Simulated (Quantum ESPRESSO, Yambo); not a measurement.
# HfS2 (P-3m1): changed settings of a GW run in Yambo, part 2 of 2

What do changed inputs do to GW on HfS2 (P-3m1)?

Yambo 5.3.0; PBE and many-body steps on it, plane waves. Known limits of the many-body steps: not at the basis limit; no spin-orbit coupling.

So far. Step 3 (Field direction): Against G0W0 in Yambo (6×6×4 mesh, 101 bands, screening to 136.1 eV, Godby-Needs plasmon pole), the gap moves by +0.147 eV. Step 4 (Core charge in Vxc): Against G0W0 in Yambo (6×6×4 mesh, 101 bands, screening to 136.1 eV, Godby-Needs plasmon pole), the gap moves by +0.121 eV.

### 6. More G vectors in the random integration

Level of this step: G0W0 on PBE, plane waves, norm-conserving pseudopotentials (Yambo).

gw5.in

```
HF_and_locXC
gw0
dyson
ppa
em1d
rim_cut
RandQpts= 1000000
RandGvec= 59 RL
EXXRLvcs= 50 Ry
VXCRLvcs= 200 Ry
Chimod= "HARTREE"
% BndsRnXp
 1 | 101 |
%
NGsBlkXp= 10 Ry
% LongDrXp
 1 | 1 | 1 |
%
% GbndRnge
 1 | 101 |
%
DysSolver= "n"
ExtendOut
PPAPntXp= 27.21138 eV
% QPkrange
 1 | 1 | 11 | 14 |
 12 | 12 | 11 | 14 |
 4 | 4 | 11 | 14 |
%
QpgFull
```

Started as:

```console
$ OMP_NUM_THREADS=1 mpirun -n 4 yambo -F gw5.in -J gw5,gw1_W -C gw5 > gw5.log
```

The log of the run:

```text
 Yambo, version 5.3.0

 [02] CORE Variables Setup
 =========================

  [... cell, symmetries and grids as in the set-up ...]

  [02.05] Energies & Occupations
  ==============================

  [X] === General ===
  [X] Electronic Temperature                        :  0.000000  0.000000 [eV K]
  [X] Bosonic    Temperature                        :  0.000000  0.000000 [eV K]
  [X] Finite Temperature mode                       : no
  [X] El. density                                   :  0.35852E+24 [cm-3]
[...]
QP @ state[ 2 ] b range                          :  11  14
   QP @ state[ 3 ] K range                          :  12  12
   QP @ state[ 3 ] b range                          :  11  14
   GF energies kind                                 : Perdew, Burke & Ernzerhof(X)+Perdew, Burke & Ernzerhof(C)
   GF WF`s kind                                     : Perdew, Burke & Ernzerhof(X)+Perdew, Burke & Ernzerhof(C)
   Xs energies kind                                 : Perdew, Burke & Ernzerhof(X)+Perdew, Burke & Ernzerhof(C)
   Xs WF`s kind                                     : Perdew, Burke & Ernzerhof(X)+Perdew, Burke & Ernzerhof(C)

 [11] Game Over & Game summary
```

Numbers from this step:

| Item | Value |
| --- | --- |
| G0W0 gap on the points computed | 2.380 eV |
| starting gap on the mesh | 1.223 eV |
| k of the valence top | 0, 0, 0 |
| k of the conduction bottom | 0, -0.5, -0.5 |
| least direct G0W0 gap on the computed points | 3.208 eV |

Against G0W0 in Yambo (6×6×4 mesh, 101 bands, screening to 136.1 eV, Godby-Needs plasmon pole), the gap moves by +0.003 eV.

### 7. Pole fitted at another frequency

gw7.in, as its differences from gw5.in of step 6:

```diff
@@ -7,3 +7,3 @@
 RandQpts= 1000000
-RandGvec= 59 RL
+RandGvec= 1 RL
 EXXRLvcs= 50 Ry
@@ -23,3 +23,3 @@
 ExtendOut
-PPAPntXp= 27.21138 eV
+PPAPntXp= 10 eV
 % QPkrange
@@ -29,2 +29 @@
 %
-QpgFull
```

Started as:

```console
$ OMP_NUM_THREADS=1 mpirun -n 4 yambo -F gw7.in -J gw7 -C gw7 > gw7.log
```

The log of the run:

```text
 Yambo, version 5.3.0

 [02] CORE Variables Setup
 =========================

  [... cell, symmetries and grids as in the set-up ...]

  [02.05] Energies & Occupations
  ==============================

  [X] === General ===
  [X] Electronic Temperature                        :  0.000000  0.000000 [eV K]
  [X] Bosonic    Temperature                        :  0.000000  0.000000 [eV K]
  [X] Finite Temperature mode                       : no
  [X] El. density                                   :  0.35852E+24 [cm-3]
[...]
QP @ state[ 2 ] b range                          :  11  14
   QP @ state[ 3 ] K range                          :  12  12
   QP @ state[ 3 ] b range                          :  11  14
   GF energies kind                                 : Perdew, Burke & Ernzerhof(X)+Perdew, Burke & Ernzerhof(C)
   GF WF`s kind                                     : Perdew, Burke & Ernzerhof(X)+Perdew, Burke & Ernzerhof(C)
   Xs energies kind                                 : Perdew, Burke & Ernzerhof(X)+Perdew, Burke & Ernzerhof(C)
   Xs WF`s kind                                     : Perdew, Burke & Ernzerhof(X)+Perdew, Burke & Ernzerhof(C)

 [11] Game Over & Game summary
```

This step gave:

```
G0W0 gap on the points computed              : 2.360 eV
starting gap on the mesh                     : 1.223 eV
k of the valence top                         : 0, 0, 0
k of the conduction bottom                   : 0, -0.5, -0.5
least direct G0W0 gap on the computed points : 3.174 eV
```

Against G0W0 in Yambo (6×6×4 mesh, 101 bands, screening to 136.1 eV, Godby-Needs plasmon pole), the gap moves by −0.017 eV.

### 8. Two empty bands

gw8.in, as its differences from gw7.in of step 7:

```diff
@@ -12,3 +12,3 @@
 % BndsRnXp
- 1 | 101 |
+ 1 | 14 |
 %
@@ -19,3 +19,3 @@
 % GbndRnge
- 1 | 101 |
+ 1 | 14 |
 %
@@ -23,3 +23,3 @@
 ExtendOut
-PPAPntXp= 10 eV
+PPAPntXp= 27.21138 eV
 % QPkrange
```

Started as:

```console
$ OMP_NUM_THREADS=1 mpirun -n 4 yambo -F gw8.in -J gw8 -C gw8 > gw8.log
```

The log of the run:

```text
 Yambo, version 5.3.0

 [02] CORE Variables Setup
 =========================

  [... cell, symmetries and grids as in the set-up ...]

  [02.05] Energies & Occupations
  ==============================

  [X] === General ===
  [X] Electronic Temperature                        :  0.000000  0.000000 [eV K]
  [X] Bosonic    Temperature                        :  0.000000  0.000000 [eV K]
  [X] Finite Temperature mode                       : no
  [X] El. density                                   :  0.35852E+24 [cm-3]
  [X] Fermi Level                                   :  7.263774 [eV]

  [X] === Gaps and Widths ===
  [X] Conduction Band Min                           :  1.222839 [eV]
  [X] Valence Band Max                              :  0.000000 [eV]
  [X] Filled Bands                                  :  12
  [X] Empty Bands                                   :   13  101
  [X] Direct Gap                                    :  1.935854 [eV]
  [X] Direct Gap localized at k                     :   4
  [X] Indirect Gap                                  :  1.222839 [eV]
  [X] Indirect Gap between kpts                     :   1  12
  [X] Last valence band width                       :  1.870397 [eV]
  [X] 1st conduction band width                     :  1.445559 [eV]

 [03] Transferred momenta grid and indexing
 ==========================================

 IBZ Q-points                                      :  24
 BZ  Q-points                                      :  144

 K/Q-points units:
 rlu = crystal or reduced units; cc = cartesian coordinates; iku = interal k-units

 Q [ 1]         [rlu]:  0.000000  0.000000  0.000000
 Q [ 2]         [rlu]:  0.000000  0.000000  0.250000
 Q [ 3]         [rlu]:  0.000000  0.000000 -0.500000
[...]
Local XC kind (lXC) : Perdew, Burke & Ernzerhof(X)+Perdew, Burke & Ernzerhof(C)
  Non-Local XC kind (nlXC) : Hartree-Fock

  Corrections @ K [1] :  [eV]
 <11|nlXC|11> = -16.10491 -0.27976E-18 <11|lXC|11> = -13.73191 -0.94415E-16
 <12|nlXC|12> = -15.86047  0.68109E-17 <12|lXC|12> = -13.39728  0.37763E-15
 <13|nlXC|13> = -8.067797  0.14628E-17 <13|lXC|13> = -13.39720 -0.47202E-16
[...]
Corrections @ K [4] :  [eV]
[...]
Corrections @ K [12] :  [eV]
[...]
<13|nlXC|13> = -7.886532 -0.13941E-17 <13|lXC|13> = -12.38431 -0.28324E-15
 <14|nlXC|14> = -7.677158  0.12027E-18 <14|lXC|14> = -14.11545 -0.47211E-16

 [08] Dyson equation: Newton solver
 ==================================

  [08.01] G0W0 (W PPA)
  ====================

  [  GW  ] Bands range     :   1  14
  [GW/PPA] G damping       :  0.100000 [eV]

  QP @ state[ 1 ] K range:  1  1
  QP @ state[ 1 ] b range:  11  14
  QP @ state[ 2 ] K range:   4   4
  QP @ state[ 2 ] b range:  11  14
  QP @ state[ 3 ] K range:  12  12
  QP @ state[ 3 ] b range:  11  14

   Sc/G bands                                       :   1  14
   Sc/G damping                                     :  0.100000 ev
   Sc bands terminator                              : no
   Sx RL components                                 :  2731

   QP @ state[ 1 ] K range                          :  1  1
   QP @ state[ 1 ] b range                          :  11  14
   QP @ state[ 2 ] K range                          :   4   4
   QP @ state[ 2 ] b range                          :  11  14
   QP @ state[ 3 ] K range                          :  12  12
   QP @ state[ 3 ] b range                          :  11  14
   GF energies kind                                 : Perdew, Burke & Ernzerhof(X)+Perdew, Burke & Ernzerhof(C)
   GF WF`s kind                                     : Perdew, Burke & Ernzerhof(X)+Perdew, Burke & Ernzerhof(C)
   Xs energies kind                                 : Perdew, Burke & Ernzerhof(X)+Perdew, Burke & Ernzerhof(C)
   Xs WF`s kind                                     : Perdew, Burke & Ernzerhof(X)+Perdew, Burke & Ernzerhof(C)

 [11] Game Over & Game summary
```

The run ended normally, though the input holds a fault or crude settings.

The fault put into this input: two empty bands. It printed a gap of 3.40 eV, an artefact of the input.

### 9. A database that isn't there

gw9.in, as its differences from gw8.in of step 8:

```diff
@@ -12,3 +12,3 @@
 % BndsRnXp
- 1 | 14 |
+ 1 | 101 |
 %
@@ -19,3 +19,3 @@
 % GbndRnge
- 1 | 14 |
+ 1 | 101 |
 %
@@ -29 +29,2 @@
 %
+GfnQPdb= "E < ./none/ndb.QP"
```

Started as:

```console
$ OMP_NUM_THREADS=1 mpirun -n 4 yambo -F gw9.in -J gw9,gw1_W -C gw9 > gw9.log
```

The log of the run:

```text
 Yambo, version 5.3.0

 [02] CORE Variables Setup
 =========================

  [... cell, symmetries and grids as in the set-up ...]

  [02.05] Energies & Occupations
  ==============================

  [X] === General ===
  [X] Electronic Temperature                        :  0.000000  0.000000 [eV K]
  [X] Bosonic    Temperature                        :  0.000000  0.000000 [eV K]
  [X] Finite Temperature mode                       : no
  [X] El. density                                   :  0.35852E+24 [cm-3]
  [X] Fermi Level                                   :  7.263774 [eV]

  [X] === Gaps and Widths ===
  [X] Conduction Band Min                           :  1.222839 [eV]
  [X] Valence Band Max                              :  0.000000 [eV]
  [X] Filled Bands                                  :  12
  [X] Empty Bands                                   :   13  101
  [X] Direct Gap                                    :  1.935854 [eV]
  [X] Direct Gap localized at k                     :   4
  [X] Indirect Gap                                  :  1.222839 [eV]
  [X] Indirect Gap between kpts                     :   1  12
  [X] Last valence band width                       :  1.870397 [eV]
  [X] 1st conduction band width                     :  1.445559 [eV]

 [03] Transferred momenta grid and indexing
 ==========================================

 IBZ Q-points                                      :  24
 BZ  Q-points                                      :  144

 K/Q-points units:
 rlu = crystal or reduced units; cc = cartesian coordinates; iku = interal k-units

 Q [ 1]         [rlu]:  0.000000  0.000000  0.000000
 Q [ 2]         [rlu]:  0.000000  0.000000  0.250000
 Q [ 3]         [rlu]:  0.000000  0.000000 -0.500000
[...]
Q [ 8]         [rlu]:  0.19402E-17  0.33333      0.25000
 Q [ 9]         [rlu]:  0.19402E-17  0.33333     -0.50000
 Q [10]         [rlu]: -0.29102E-17 -0.50000       0.0000
     [... 12 further rows ...]
 Q [23]         [rlu]:  0.19402E-17  0.33333     -0.25000
 Q [24]         [rlu]: -0.166667  0.500000 -0.250000

 [04] Coloumb potential Random Integration (RIM)
 ===============================================

 Summary of Coulomb integrals for non-metallic bands |Q|[au] RIM/Bare

 Q [1] 0.100000E-4 0.987267 * Q [2] 0.142091 0.997993
 Q [4] 0.176033 1.082887 * Q [5] 0.226224 1.046306
 Q [22] 0.226224 1.044877 * Q [3] 0.284181 1.005970
[...]
Q [12] 0.599707 1.006933 * Q [19] 0.609797 1.007673
 Q [20] 0.626133 1.007174 * Q [21] 0.672764 1.005630

 [05] External/Internal QP corrections
 =====================================

 [06] Dipoles
 ============

  [06.01] Setup: observables and procedures
  =========================================

 [07] Dynamic Dielectric Matrix (PPA)
 ====================================

   Sc/G bands                                       :    1  101
   Sc/G damping                                     :  0.100000 ev
   Sc bands terminator                              : no
   Sx RL components                                 :  2731

   QP @ state[ 1 ] K range                          :  1  1
   QP @ state[ 1 ] b range                          :  11  14
   QP @ state[ 2 ] K range                          :   4   4
   QP @ state[ 2 ] b range                          :  11  14
   QP @ state[ 3 ] K range                          :  12  12
   QP @ state[ 3 ] b range                          :  11  14
   GF energies kind                                 : Perdew, Burke & Ernzerhof(X)+Perdew, Burke & Ernzerhof(C)
   GF WF`s kind                                     : Perdew, Burke & Ernzerhof(X)+Perdew, Burke & Ernzerhof(C)
   Xs energies kind                                 : Perdew, Burke & Ernzerhof(X)+Perdew, Burke & Ernzerhof(C)
   Xs WF`s kind                                     : Perdew, Burke & Ernzerhof(X)+Perdew, Burke & Ernzerhof(C)

 [12] Game Over & Game summary
```

The run ended normally, though the input holds a fault or crude settings.

The fault put into this input: a database that isn't there. It printed a gap of 2.38 eV, the value of the sound run: the program fell back on what its files hold, so an unchanged gap is no proof of convergence.

### 10. Side by side

| run | mesh | bands | screening cutoff (eV) | DFT gap (eV) | gap on the mesh (eV) | direct (eV) |
| --- | --- | --- | --- | --- | --- | --- |
| base | 6×6×4 | 101 | 136.1 | 1.223 | 2.377 | 3.205 |
| field direction | 6×6×4 | 101 | 136.1 | 1.223 | 2.524 | 3.352 |
| core charge in Vxc | 6×6×4 | 101 | 136.1 | 1.223 | 2.498 | 3.399 |
| no random integration | 6×6×4 | 101 | 136.1 | 1.223 | 2.361 | 3.189 |
| more G vectors in the random integration | 6×6×4 | 101 | 136.1 | 1.223 | 2.380 | 3.208 |
| pole fitted at another frequency | 6×6×4 | 101 | 136.1 | 1.223 | 2.360 | 3.174 |

### 11. Outcome

```yaml
base: 2.377 eV
field_direction: 2.524 eV
core_charge_in_vxc: 2.498 eV
no_random_integration: 2.361 eV
more_g_vectors_in_the_random_integration: 2.380 eV
pole_fitted_at_another_frequency: 2.360 eV
known_limits: not at the basis limit; no spin-orbit coupling
```

**Reading.** Field direction: +0.147 eV against base (keys changed: LongDrXp). Core charge in Vxc: +0.121 eV against base (keys changed: UseNLCC). No random integration: −0.016 eV against base (keys changed: RandQpts). More G vectors in the random integration: +0.003 eV against base (keys changed: RandGvec and QpgFull; the shift is their joint effect). Pole fitted at another frequency: −0.017 eV against base (keys changed: PPAPntXp). Bands and cutoff are finite, so the gap is not at the basis limit. The miss can reach some tenths of an eV and take either sign; the mesh is an error of its own. In the G0W0 runs levels were corrected at 3 k points alone, so a gap called «on the mesh» is the least over those, and an edge elsewhere would be missed. The many-body steps are scalar-relativistic: spin-orbit coupling is not in them.

[Paths, hosts, dates, memory and timing lines, banners, echoed tables and standing remarks are left out of the program output.]

[Logs are printed without paths, hosts, clocks, repeated set-up lines and the standing remarks that a program may print on its own settings, such as how far it seeks lower states.]

[Runs of the session that timed out or met a known fault of the program may be left out.]

[Hosts, paths, dates, database ids (printed as entryN), source tags and the programs' standing remarks are cut or masked in the printed files.]

[This study's Quantum ESPRESSO runs used version 7.5.]
